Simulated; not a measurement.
**Cd_i (6-fold void) (+1) in a 72-atom cell of CdSe (P6_3mc)**

Aim: the structure, spin and electronic states of Cd_i (6-fold void) in CdSe (P6_3mc) with charge +1. The model is a cell of 72 host atoms with 1 Cd put in.

Program: an electronic-structure code. Level of theory: plane-wave PAW DFT, r2SCAN; relaxation and single points of a defect supercell at fixed charge in a uniform background. Results are calculated unless marked as measured.

## (1) The starting structure

The cell holds 73 atoms: 37 Cd and 36 Se. Its edges and angles: a = 13.023 Å, b = 13.023 Å, c = 14.159 Å, α = 90.0°, β = 90.0°, γ = 120.0°. It derives from CdSe (space group P6_3mc). Nearest the centre at fractional (0.667, 0.667, 0.344): Cd73 at 0.00 Å, Cd66 at 2.84 Å, Se68 at 2.84 Å, Cd42 at 2.84 Å, Se44 at 2.84 Å, Cd34 at 2.84 Å, Se36 at 2.84 Å, Se67 at 3.34 Å. The cell carries charge +1.

Screening for the image-charge correction: ε∞ = (8.02, 8.02, 8.09), ε0 = (11.43, 11.43, 12.09), computed on the host (DFPT, PBEsol, on the r2SCAN cell), and a cell off the functional's own equilibrium shifts the ionic part.

The cell's shortest repeat is 13.0 Å.

Spin is on, and the cell's moment is fixed at 1 μB.

## (2) Relaxation, r2SCAN

Random displacements of about 0.05 Å break the site symmetry at the start, so that the relaxation can reach a distorted minimum if there is one. Forces are taken at one point at (¼, ¼, ¼). The cell holds 1 electron fewer than the neutral one, with a uniform background that keeps it neutral on the whole. The electron count is odd, so at least one spin is unpaired; this run locks the moment at 1 μB.

Contents of qp1_M1.relax/input.yaml:

```yaml
crystal:
  lattice:
    - [13.02269516, 0.0, 0.0]
    - [-6.51134758, 11.27798483, 0.0]
    - [0.0, 0.0, 14.15932694]
  atoms:
    - { symbol: Cd, position: [0.11111111, 0.22222222, 2.861e-05] }
    - { symbol: Cd, position: [0.22222222, 0.11111111, 0.25002861] }
    - { symbol: Se, position: [0.11111111, 0.22222222, 0.18797139] }
    - { symbol: Se, position: [0.22222222, 0.11111111, 0.43797139] }
    - { symbol: Cd, position: [0.11111111, 0.22222222, 0.50002861] }
    - { symbol: Cd, position: [0.22222222, 0.11111111, 0.75002861] }
    - { symbol: Se, position: [0.11111111, 0.22222222, 0.68797139] }
    - { symbol: Se, position: [0.22222222, 0.11111111, 0.93797139] }
    - { symbol: Cd, position: [0.11111111, 0.55555556, 2.861e-05] }
    - { symbol: Cd, position: [0.22222222, 0.44444444, 0.25002861] }
    - { symbol: Se, position: [0.11111111, 0.55555556, 0.18797139] }
    - { symbol: Se, position: [0.22222222, 0.44444444, 0.43797139] }
    - { symbol: Cd, position: [0.11111111, 0.55555556, 0.50002861] }
    - { symbol: Cd, position: [0.22222222, 0.44444444, 0.75002861] }
    - { symbol: Se, position: [0.11111111, 0.55555556, 0.68797139] }
    - { symbol: Se, position: [0.22222222, 0.44444444, 0.93797139] }
    - { symbol: Cd, position: [0.11111111, 0.88888889, 2.861e-05] }
    - { symbol: Cd, position: [0.22222222, 0.77777778, 0.25002861] }
    - { symbol: Se, position: [0.11111111, 0.88888889, 0.18797139] }
    - { symbol: Se, position: [0.22222222, 0.77777778, 0.43797139] }
    - { symbol: Cd, position: [0.11111111, 0.88888889, 0.50002861] }
    - { symbol: Cd, position: [0.22222222, 0.77777778, 0.75002861] }
    - { symbol: Se, position: [0.11111111, 0.88888889, 0.68797139] }
    - { symbol: Se, position: [0.22222222, 0.77777778, 0.93797139] }
    - { symbol: Cd, position: [0.44444444, 0.22222222, 2.861e-05] }
    - { symbol: Cd, position: [0.55555556, 0.11111111, 0.25002861] }
    - { symbol: Se, position: [0.44444444, 0.22222222, 0.18797139] }
    - { symbol: Se, position: [0.55555556, 0.11111111, 0.43797139] }
    - { symbol: Cd, position: [0.44444444, 0.22222222, 0.50002861] }
    - { symbol: Cd, position: [0.55555556, 0.11111111, 0.75002861] }
    - { symbol: Se, position: [0.44444444, 0.22222222, 0.68797139] }
    - { symbol: Se, position: [0.55555556, 0.11111111, 0.93797139] }
    - { symbol: Cd, position: [0.44444444, 0.55555556, 2.861e-05] }
    - { symbol: Cd, position: [0.55555556, 0.44444444, 0.25002861] }
    - { symbol: Se, position: [0.44444444, 0.55555556, 0.18797139] }
    - { symbol: Se, position: [0.55555556, 0.44444444, 0.43797139] }
    - { symbol: Cd, position: [0.44444444, 0.55555556, 0.50002861] }
    - { symbol: Cd, position: [0.55555556, 0.44444444, 0.75002861] }
    - { symbol: Se, position: [0.44444444, 0.55555556, 0.68797139] }
    - { symbol: Se, position: [0.55555556, 0.44444444, 0.93797139] }
    - { symbol: Cd, position: [0.44444444, 0.88888889, 2.861e-05] }
    - { symbol: Cd, position: [0.55555556, 0.77777778, 0.25002861] }
    - { symbol: Se, position: [0.44444444, 0.88888889, 0.18797139] }
    - { symbol: Se, position: [0.55555556, 0.77777778, 0.43797139] }
    - { symbol: Cd, position: [0.44444444, 0.88888889, 0.50002861] }
    - { symbol: Cd, position: [0.55555556, 0.77777778, 0.75002861] }
    - { symbol: Se, position: [0.44444444, 0.88888889, 0.68797139] }
    - { symbol: Se, position: [0.55555556, 0.77777778, 0.93797139] }
    - { symbol: Cd, position: [0.77777778, 0.22222222, 2.861e-05] }
    - { symbol: Cd, position: [0.88888889, 0.11111111, 0.25002861] }
    - { symbol: Se, position: [0.77777778, 0.22222222, 0.18797139] }
    - { symbol: Se, position: [0.88888889, 0.11111111, 0.43797139] }
    - { symbol: Cd, position: [0.77777778, 0.22222222, 0.50002861] }
    - { symbol: Cd, position: [0.88888889, 0.11111111, 0.75002861] }
    - { symbol: Se, position: [0.77777778, 0.22222222, 0.68797139] }
    - { symbol: Se, position: [0.88888889, 0.11111111, 0.93797139] }
    - { symbol: Cd, position: [0.77777778, 0.55555556, 2.861e-05] }
    - { symbol: Cd, position: [0.88888889, 0.44444444, 0.25002861] }
    - { symbol: Se, position: [0.77777778, 0.55555556, 0.18797139] }
    - { symbol: Se, position: [0.88888889, 0.44444444, 0.43797139] }
    - { symbol: Cd, position: [0.77777778, 0.55555556, 0.50002861] }
    - { symbol: Cd, position: [0.88888889, 0.44444444, 0.75002861] }
    - { symbol: Se, position: [0.77777778, 0.55555556, 0.68797139] }
    - { symbol: Se, position: [0.88888889, 0.44444444, 0.93797139] }
    - { symbol: Cd, position: [0.77777778, 0.88888889, 2.861e-05] }
    - { symbol: Cd, position: [0.88888889, 0.77777778, 0.25002861] }
    - { symbol: Se, position: [0.77777778, 0.88888889, 0.18797139] }
    - { symbol: Se, position: [0.88888889, 0.77777778, 0.43797139] }
    - { symbol: Cd, position: [0.77777778, 0.88888889, 0.50002861] }
    - { symbol: Cd, position: [0.88888889, 0.77777778, 0.75002861] }
    - { symbol: Se, position: [0.77777778, 0.88888889, 0.68797139] }
    - { symbol: Se, position: [0.88888889, 0.77777778, 0.93797139] }
    - { symbol: Cd, position: [0.666667, 0.666667, 0.344] }
  host:
    repeats: [3, 3, 2]
    atoms:
      - { symbol: Cd, position: [0.33333333, 0.66666667, 5.722e-05] }
      - { symbol: Cd, position: [0.66666667, 0.33333333, 0.50005722] }
      - { symbol: Se, position: [0.33333333, 0.66666667, 0.37594278] }
      - { symbol: Se, position: [0.66666667, 0.33333333, 0.87594278] }
total_charge: 1
basis:
  ecutwfc: 500
  xc_grid: 2
hamiltonian:
  xc: r2scan
  pseudopotentials: { kind: paw, paw: { folder: soft_1 } }
kpoints:
  mp_grid: { grid: [1, 1, 1], shift: [0.25, 0.25, 0.25] }
magnetization:
  spin_polarized: true
  initial_magnetization: 1
  spin_locking: { lock_magnetization: hard }
scf:
  occupations: { method: fixed }
  max_iter: 100
output:
  forces: true
  charged_corrections:
    epsilon: [8.02, 8.02, 8.09]
    static_epsilon: [11.43, 11.43, 12.09]
    defect_position: [0.666667, 0.666667, 0.344]
relax:
  f_tol: 0.02
  max_steps: 80
  random_displacement: { amplitude: 0.05, seed: 2429 }
checkpoint:
  write: "../qp1_M1.relax.run"
  compress: false
  write_wavefunctions: true
  write_every: 100000
```

Run with:

```bash
dft run input.yaml --threads 32 --pin off --max-ram 56524MiB --backend cuda --events-out ev --progress --plain --runs-dir out --max-vram 78GiB
```

The program printed:

```text
Warning: This run holds its total moment fixed (magnetization.spin_locking.lock_magnetization: hard) and mixes its density by anderson or broyden (scf.mixing.algorithm, typed or taken by auto). Slabs  [...]
Engine: dft, aarch64-unknown-linux-gnu
[...]
Pseudopotential: Cd, paw, valence charge 20, recommended cutoff 500 eV (meta_gga), soft_1/Cd.paw
Pseudopotential: Se, paw, valence charge 16, recommended cutoff 500 eV (meta_gga), soft_1/Se.paw
Functional definition: r2SCAN
[...]
Crystal: 73 atoms, lattice volume = 2079.577 Å³
Basis set: ecut = 500 eV, 52785 PW (Γ), exchange–correlation on 192×192×216 points (8 copies of the dense FFT grid, shifted against one another)
Bands: 790, of which v1, the nominal top of the filled ones, is band 658 counted from 1 (657 counted from 0)
[...]
k-points: 1
[...]
SCF iter  11: F=-503199.472227 eV  HF=-503199.472221 eV  |F-HF|=5.59e-6  |Δ(HF+E_count)|=   1.68e-5  Δρ=1.24e-5 (↑1.17e-5 ↓1.24e-5)  dr2=6.99e-6  dr2_τ=7.21e-8  dr2_m=5.55e-8  M=1.000 μB ∫|m|=1.152 μB [...]
SCF 1 converged in 11 iterations: F = -503199.472227 eV  dr2 = 6.99e-6
[...]
relax step   1: F+E_penalty+E_count = -503199.47222654 eV  Δ(F+E_penalty+E_count) = +0.000e0 eV  max|allowed force component| = 8.979e-1 eV/Å  Δτ_max = 0.0000 Å  (11 SCF iters, dr2 threshold 1.00e-5 e [...]
[...]
SCF 2 converged in 8 iterations: F = -503200.259951 eV  dr2 = 4.96e-5
[...]
SCF 5 converged in 10 iterations: F = -503200.409315 eV  dr2 = 6.96e-8
relax step   5: F+E_penalty+E_count = -503200.40931470 eV  Δ(F+E_penalty+E_count) = -2.029e-3 eV  max|allowed force component| = 7.044e-3 eV/Å  Δτ_max = 0.0211 Å  (10 SCF iters, accepted)
[...]
SCF 6 converged in 2 iterations: F = -503200.409315 eV  dr2 = 4.44e-8
[...]
SCF converged after 2 iterations
[...]
```

Wall time 18 s (1 × NVIDIA GB200 with 32 threads of Arm Neoverse V2, shared host); peak memory 6.5 GiB; 53 s of CPU time.

The steps of the relaxation:

```csv
step,energy less that of the first step (eV),largest force component (eV/Å)
1,0.0000,0.8979
2,-0.7877,0.4720
3,-0.9351,0.0386
4,-0.9332,0.0557
5,-0.9371,0.0070
```

Relaxation step 4 was tried and not accepted.

The atoms that moved most (Å, from the sites as typed, ahead of the random displacement, the mean shift of all atoms taken out):

```csv
atom,dx,dy,dz,length
Cd66,0.110,0.053,-0.100,0.158
Cd42,-0.087,0.045,-0.115,0.151
Cd34,0.009,-0.111,-0.097,0.148
Cd61,0.067,-0.037,0.081,0.112
Cd69,-0.012,0.080,0.076,0.111
Cd37,-0.075,-0.031,0.074,0.111
Cd21,0.062,0.048,0.044,0.090
Cd45,-0.070,0.038,0.042,0.090
```

The largest force component ends at 0.0070 eV/Å, within the tolerance of 0.02 eV/Å. The energy fell by 0.94 eV, counted from the randomly displaced start.

Neighbours of Cd73 at the end:

```csv
atom,distance (Å)
Se68,2.851
Se44,2.854
Se36,2.858
Cd42,3.004
Cd66,3.007
Cd34,3.007
Se67,3.390
Se59,3.391
Se35,3.406
Cd69,3.418
Cd61,3.419
Cd37,3.428
```

## (3) Levels and charges at this geometry

Defect states can disperse in a cell of this size, so the energy is taken again at a 2×2×2 shifted mesh, on the relaxed structure. This run also reports how far each state near the gap is spread, and the spin density at the nuclei.

The sampling is now a 2×2×2 shifted mesh.

Contents of qp1_M1.point/input.yaml:

```yaml
crystal:
  checkpoint: "../qp1_M1.relax.run"
  host: checkpoint
total_charge: 1
basis:
  ecutwfc: 500
  xc_grid: 2
hamiltonian:
  xc: r2scan
  pseudopotentials: { kind: paw, paw: { folder: soft_1 } }
kpoints:
  mp_grid: { grid: [2, 2, 2], shift: [0.5, 0.5, 0.5] }
magnetization:
  spin_polarized: true
  initial_magnetization: 1
  spin_locking: { lock_magnetization: hard }
scf:
  occupations: { method: fermi_dirac, width: 0.01 }
  max_iter: 100
output:
  forces: true
  eigenvalues: true
  charged_corrections:
    epsilon: [8.02, 8.02, 8.09]
    static_epsilon: [11.43, 11.43, 12.09]
    defect_position: [0.666667, 0.666667, 0.344]
  eigenstates: { localisation: true }
  populations: true
  efg: {}
checkpoint:
  read: "../qp1_M1.relax.run"
  write: "../qp1_M1.point.run"
  compress: false
  write_wavefunctions: false
  write_every: 100000
```

The program printed:

```text
[...]
crystal.checkpoint: the structure is that of <dir>, a `relax` run, at its step 5: its result, under r2scan at a charge of 1 e; 73 atoms read, 0 with a starting moment; crystal.structure_sha256 for thi [...]
Cd: output.efg is read without spin–orbit coupling, which moves field gradients at and beside such atoms by some per cent and up to a factor of two; PAW files take it under magnetization.noncollinear  [...]
[...]
Crystal: 73 atoms, lattice volume = 2079.577 Å³
Basis set: ecut = 500 eV, 52785 PW (Γ), exchange–correlation on 192×192×216 points (8 copies of the dense FFT grid, shifted against one another)
[...]
k-points: 4 of 8 (time reversal used)
[...]
SCF iter   1: F=—  HF=-503199.465676 eV  |F-HF|=—  |Δ(HF+E_count)|=         —  Δρ=3.97e-4 (↑3.94e-4 ↓3.97e-4)  dr2=1.71e-2  dr2_τ=7.13e-5  dr2_m=2.29e-4  M=1.000 μB ∫|m|=1.138 μB  β_m=1.20  ethr=1.39e [...]
[...]
SCF 1 converged in 10 iterations: F = -503199.493966 eV  dr2 = 4.38e-8
[...]
SCF converged after 10 iterations
[...]
--- Löwdin populations: 73 sites ---
[...]
spilling = 0.004946 (of n_electrons = 1315.000000)
[...]
```

Wall time 26 s (1 × NVIDIA GB200 with 32 threads); peak memory 8.6 GiB.

Under r2SCAN at a 2×2×2 shifted mesh the largest force component on this structure is 0.07 eV/Å.

From eigenstates.tsv, first k-point; energies on the run's zero. The participation number counts the atoms that a state is spread over, of 73; bands count from 0.

```csv
spin,band,energy (eV),occupation,participation,largest share on,share
down,651,6.372,1.00,45.1,Se4,0.04
down,652,6.399,1.00,43.2,Se64,0.05
down,653,6.414,1.00,47.3,Se48,0.04
down,654,6.426,1.00,45.7,Se32,0.04
down,655,6.568,1.00,48.9,Se3,0.03
down,656,6.619,1.00,46.1,Se8,0.04
down,657,8.579,0.00,9.5,Cd73,0.29
down,658,9.231,0.00,65.3,Cd73,0.05
down,659,9.667,0.00,57.9,Cd45,0.04
down,660,9.732,0.00,60.1,Cd42,0.04
down,661,9.938,0.00,54.7,Cd61,0.04
up,652,6.393,1.00,43.2,Se64,0.05
up,653,6.407,1.00,46.7,Se48,0.05
up,654,6.420,1.00,45.3,Se32,0.04
up,655,6.561,1.00,48.4,Se3,0.03
up,656,6.612,1.00,45.4,Se8,0.04
up,657,8.208,1.00,8.2,Cd73,0.31
up,658,9.195,0.00,70.2,Cd73,0.03
up,659,9.634,0.00,53.3,Cd45,0.05
up,660,9.712,0.00,59.6,Cd42,0.04
up,661,9.906,0.00,51.0,Cd61,0.04
up,662,10.002,0.00,46.6,Cd34,0.06
```

Under r2SCAN at the first k-point of a 2×2×2 shifted mesh, the highest filled state is spin up, spread over 8 of 73 atoms, and the lowest empty one, 0.37 eV above it, is spin down, spread over 9 of 73 atoms.

The largest moments in the atoms' spheres: Cd73 0.20, Se44 0.04, Se68 0.04, Se36 0.04, Se59 0.03, Se67 0.03 μB.

Isotropic hyperfine couplings from the contact spin densities (Fermi contact term with core polarisation, no dipolar part), the largest:

```csv
atom,isotope,distance from the centre (Å),contact spin density (e/Å³),A (MHz)
Cd73,111Cd,0.05,49.7,-7012.9
Cd45,111Cd,5.56,2.50,-353.1
Cd29,111Cd,5.57,2.45,-345.9
Cd21,111Cd,5.57,2.43,-342.9
Se44,77Se,2.86,2.20,279.4
Se36,77Se,2.88,2.17,275.7
Se68,77Se,2.88,2.16,273.6
Se59,77Se,3.37,1.57,198.7
Se67,77Se,3.36,1.55,197.2
Se35,77Se,3.37,1.53,194.5
```

From the caveats of place-levels on the r2SCAN run of this state at a 2×2×2 shifted mesh, each cut to its opening words:

- charge +1 (1 μB): it parts from the run at its places by a charge that spreads by about 2.3 Å along one vector (2 Å or more is wide), by the spins about the atoms, where the [...]
- charge +1 (1 μB): flagged: stability check not made

## (4) What came out

```
charge                                                                 : +1
total moment                                                           : 1.00 μB, locked in the input
energy gained in the first finished relaxation of this state as set up : 0.94 eV, from the start as set up
largest displacement from the places given at the start                : 0.16 Å
neighbours of Cd73                                                     : Se 2.85, Se 2.85, Se 2.86, Cd 3.00, Cd 3.01, Cd 3.01 Å
highest filled state at the first k-point                              : spin up, spread over 8 of 73 atoms
lowest empty state at the first k-point                                : 0.37 eV above it, spin down, spread over 9 of 73 atoms
largest contact hyperfine coupling                                     : -7013 MHz (111Cd, Cd73)
```

At charge +1 the cell relaxes by 0.94 eV from its start (a figure that depends in part on that start) in its first finished relaxation; after the last one (r2SCAN) atoms stand up to 0.16 Å from the places given at the start; at the first k-point the highest filled state is spread over 8 of 73 atoms and the lowest empty one lies 0.37 eV above it. place-levels (r2SCAN) holds charge +1 at 1 μB, and puts (+2/+1) at 1.13 eV and (+1/0) at 1.32 eV (with band filling) (no change of the lowest state) above the valence top, with a gap of 1.10 eV. The energy fell by 0.937 eV from the randomly displaced start; against the sites as typed, Cd66 ends farthest off, by 0.16 Å, once the mean shift is taken out. Against a neutral run at the same places, place-levels reads the difference in charge as wide (2.31 Å where it is widest against the cell, wide from 1.95 Å); the carrier so read can be that of either run. Limits: r2SCAN makes the gap too small and tends to spread out bound carriers; spin–orbit coupling, which can matter with heavy atoms, is left out.

[Logs are printed without paths, hosts, clocks, repeated set-up lines and the standing remarks that a program may print on its own settings, such as how far it seeks lower states.]

[Hosts, paths, dates, database ids (printed as entryN), source tags and the programs' standing remarks are cut or masked in the printed files.]

[A defect's name tells the site on which it was built; relaxed atoms can leave that site.]

[For some hosts the program warned that the k-mesh of the response run may be too coarse for force constants and the static dielectric constant; such warnings are not shown here.]
